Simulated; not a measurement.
# ZrO2 (Cubic zirconia, Fm-3m) under biaxial strain in the (111) plane, part 3 of 3

Wanted: the shifts of the zone-centre modes of ZrO2 (Cubic zirconia, Fm-3m) with strain.

DFT LDA, scalar-relativistic, plane waves, PAW; PAW set soft_1.

So far, highest optical mode at the zone centre (no LO-TO term) (cm⁻¹): step 4 (modes at rest) 580; step 6 (strain 4 %) 566.

The database entry behind the starting cell differs from later determinations by our own check (about 0.5 % short), so it need not match the best structure at ambient conditions.

### Step 8. Modes of this member: biaxial strain of -4 % in the (111) plane

The zone-centre modes follow for biaxial strain of -4 % in the (111) plane, with the response to a field.

File input.yaml:

```yaml
crystal:
  lattice:
    - [0.154585567, 2.5672929655, 2.5672929655]
    - [2.5672929655, 0.154585567, 2.5672929655]
    - [2.5672929655, 2.5672929655, 0.154585567]
  atoms:
    - { symbol: O, position: [0.2459663916, 0.2459663916, 0.2459663916] }
    - { symbol: O, position: [0.7540336084, 0.7540336084, 0.7540336084] }
    - { symbol: Zr, position: [0.0, 0.0, 0.0] }
kpoints:
  mp_grid: { grid: [8, 8, 8] }
hamiltonian:
  xc: lda
  pseudopotentials: { kind: paw, paw: { folder: soft_1 }, xc_functional: pbe }
scf:
  occupations: { method: fixed }
output:
  eigenvalues: true
phonons:
  method: dfpt
  dielectric: true
  rigid_motions: translations
```

The run is started by

```
$ dft run input.yaml --threads 4 --pin off --max-ram 10240MiB --backend cpu --events-out ev --progress --plain --runs-dir out
```

Numbers of over 12 decimals in the logs are rounded to 6 here.

Output:

```text
[...]
Crystal: 3 atoms, lattice volume = 30.789 Å³
Basis set: ecut = 420 eV, 587 PW (Γ), exchange–correlation on 50×50×50 points (8 copies of the dense FFT grid, shifted against one another)
Bands: 16, of which v1, the nominal top of the filled ones, is band 12 counted from 1 (11 counted from 0)
Symmetry: 12 space group operations
k-points: 150 of 512 (irreducible under 2 space group operations, time reversal used)
[...]
optical modes at Γ + LO–TO along q̂ = [1.0000, 0.0000, 0.0000]:
      ω (cm⁻¹)  modes    IR ((D/Å)²/amu)
[...]
optical modes at Γ + LO–TO along q̂ = [0.0000, 1.0000, 0.0000]:
      ω (cm⁻¹)  modes    IR ((D/Å)²/amu)
[...]
optical modes at Γ + LO–TO along q̂ = [0.0000, 0.0000, 1.0000]:
      ω (cm⁻¹)  modes    IR ((D/Å)²/amu)
[...]
322.83      1            33.8799
        596.01      1             0.0000
        613.49      2             0.0000
        689.60      1            32.5717
[key lines of the parts left out:]
SCF converged after 9 iterations
Free energy (F): -5193.467006 eV
Fermi energy:    12.847685 eV
```

It took 55 s on 4 threads of Intel Xeon at 2.50GHz (Skylake/Cascade Lake), shared host; peak memory 0.59 GiB.

Numbers from this step:

```
sum-rule residual before enforcement                    : 6.15e-5 eV/Å²
miss of the charge sum rule                             : 3.09e-4 e
estimated error of the dielectric tensor                : 0.01488
estimated error of the Born charges                     : 0.01811 e
highest optical mode at the zone centre (no LO-TO term) : 613.5 cm⁻¹
lowest optical zone-centre mode                         : 243.7 cm⁻¹
mean high-frequency dielectric constant                 : 5.805
largest Born charge (third of the trace)                : 5.741 e
mean static dielectric constant                         : 31.97
top of the zone-centre spectrum with the field          : 689.6 cm⁻¹
```

Without the LO-TO term. Patterns of degenerate modes are one choice out of their space. The modes at Γ (shares of kinetic energy by element, %):

```tsv
mode	frequency (cm⁻¹)	symmetry	O %	Zr %
1	0.0	acoustic	26	74
2	0.0	acoustic	26	74
3	0.0	acoustic	26	74
4	243.7	A2u	74	26
5	322.8	Eu	74	26
6	322.8	Eu	74	26
7	596.0	A1g	100	0
8	613.5	Eg	100	0
9	613.5	Eg	100	0
```

Displacements in mode 4 (243.7 cm⁻¹), the largest set to 1:
```
O1   1.00  1.00  1.00
O2   1.00  1.00  1.00
Zr3 -0.35 -0.35 -0.35
```

Displacements in mode 6 (322.8 cm⁻¹), the largest set to 1:
```
O1  -0.41  1.00 -0.59
O2  -0.41  1.00 -0.59
Zr3  0.14 -0.35  0.21
```

Transverse modes. Infrared lines, with heights relative to the strongest:

```tsv
position (cm⁻¹)	label	relative intensity
244	A2u	42
323	Eu	100
596	A1g	0.0
614	Eg	0.0
```

Without the LO-TO term the lowest optical mode is real, 244 cm⁻¹, and the highest lies at 613.5 cm⁻¹.

For the highest optical mode at the zone centre (no LO-TO term), step 4 gave 580 cm⁻¹; this run, with strain -4 %, gives 613 cm⁻¹ (+6 %).

### Step 9. All members side by side

The members are set side by side, also those not shown above.

Stress is positive in compression; energies are extrapolated to zero smearing, and E0 is that at rest; the axis is the normal of the plane; the edges not held and the atoms are relaxed in each cell. State of the crystal along the series:

```tsv
strain (%)	in-plane stress (GPa)	free strain along [111] (%)	E - E0 (meV/atom)	gap on mesh (eV)	ε∞ along the axis	ε∞ across the axis, mean	ε0 along the axis	ε0 across the axis, mean	largest Born charge in size, a third of the trace (e)
-4	14.72	5.226	37.43	3.473	5.615	5.901	39.08	28.42	5.741
-3	10.68	3.829	20.56	3.434	5.652	5.871	38.57	30.09	5.744
-2	6.879	2.501	8.91	3.401	5.697	5.845	38.15	32.05	5.745
-1	3.323	1.227	2.191	3.373	5.746	5.82	37.7	34.35	5.745
0	-0.003865	0	0	3.351	5.801	5.801	37.14	37.14	5.743
1	-3.109	-1.189	2.117	3.332	5.86	5.786	36.41	40.63	5.74
2	-6.021	-2.338	8.103	3.318	5.919	5.775	35.49	45.17	5.735
3	-8.768	-3.448	17.86	3.308	5.98	5.77	34.44	51.42	5.729
4	-11.36	-4.521	31.07	3.301	6.036	5.768	33.29	60.59	5.721
```

Without the LO-TO term; optical modes are counted from below at rest and tracked from member to member by their patterns, and modes that stay within 0.3 cm⁻¹ of each other stand once; labels, where given, are those at rest, then, where named, those of the strained cell; the edges not held and the atoms are relaxed in each cell. Optical modes along the series:

```tsv
strain (%)	optical mode 1 T1u to Eu pair part (cm⁻¹)	optical mode 2 T1u to A2u single part (cm⁻¹)	optical mode 3 T2g to Eg pair part (cm⁻¹)	optical mode 4 T2g to A1g single part (cm⁻¹)
-4	322.8	243.7	613.5	596
-3	308.3	248.3	605.4	592.4
-2	293.4	252.7	597.1	588.5
-1	278.2	257.3	588.8	584.4
0	262.4	262.4	580.3	580.3
1	246	268.4	571.9	576.3
2	228.6	275.1	563.5	572.5
3	209.8	282.7	555	569
4	189.2	290.9	546.6	565.9
```

Value and slope at zero strain of a cubic (a lower polynomial where under five rows exist) through the rows within 2 % of rest. Slopes at rest:

```tsv
mode	frequency (cm⁻¹)	shift per percent of strain (cm⁻¹)	shift per GPa of compressive stress (cm⁻¹)
optical mode 1 T1u to Eu pair part	262.4	-16.04	4.99
optical mode 2 T1u to A2u single part	262.4	5.52	-1.72
optical mode 3 T2g to Eg pair part	580.3	-8.44	2.63
optical mode 4 T2g to A1g single part	580.3	-4.1	1.28
```

### Step 10. Outcome

```
members                                                          : 9
highest optical mode at the zone centre (no LO-TO term), at rest : 580.3 cm⁻¹
biaxial modulus in the (111) plane                               : 321 GPa
optical mode 1 T1u to Eu pair part, shift per percent            : -16.04 cm⁻¹
optical mode 2 T1u to A2u single part, shift per percent         : 5.52 cm⁻¹
optical mode 3 T2g to Eg pair part, shift per percent            : -8.44 cm⁻¹
optical mode 4 T2g to A1g single part, shift per percent         : -4.10 cm⁻¹
```

What this shows: The stress changes by 3.21 GPa for each percent, a biaxial modulus of 321 GPa in the (111) plane. For each percent the free edge responds with -1.21 %. The strain lowers the symmetry: the level at 580.3 cm⁻¹ splits, into 613.5 and 596.0 cm⁻¹ at -4 %. The fastest shift in the table of slopes is -16.0 cm⁻¹ for each percent (optical mode 1 T1u to Eu pair part), or 5.0 cm⁻¹ for each GPa of compressive stress. For small strain, the measured shift of a line that Raman or infrared light can see, divided by its slope, estimates the stress, if the state of stress is of this kind. For infrared-active modes these slopes hold for the transverse lines; longitudinal ones carry the field and shift otherwise. These are harmonic frequencies at zero temperature: anharmonic shifts, linewidths and thermal expansion are left out. The PAW files were made for PBE; the program adapts parts of them to the functional of the run, but their partial waves stay those of PBE, an approximation that was not tested in this session. Only the zone centre was solved, so an instability at another wavevector cannot show here. The cubic phase of this oxide is a high-temperature one, known to be unstable at zero temperature to an oxygen mode at X.

[Logs are printed without paths, hosts, clocks, repeated set-up lines and the standing remarks that a program may print on its own settings, such as how far it seeks lower states.]

[Hosts, paths, dates, database ids (printed as entryN), source tags and the programs' standing remarks are cut or masked in the printed files.]
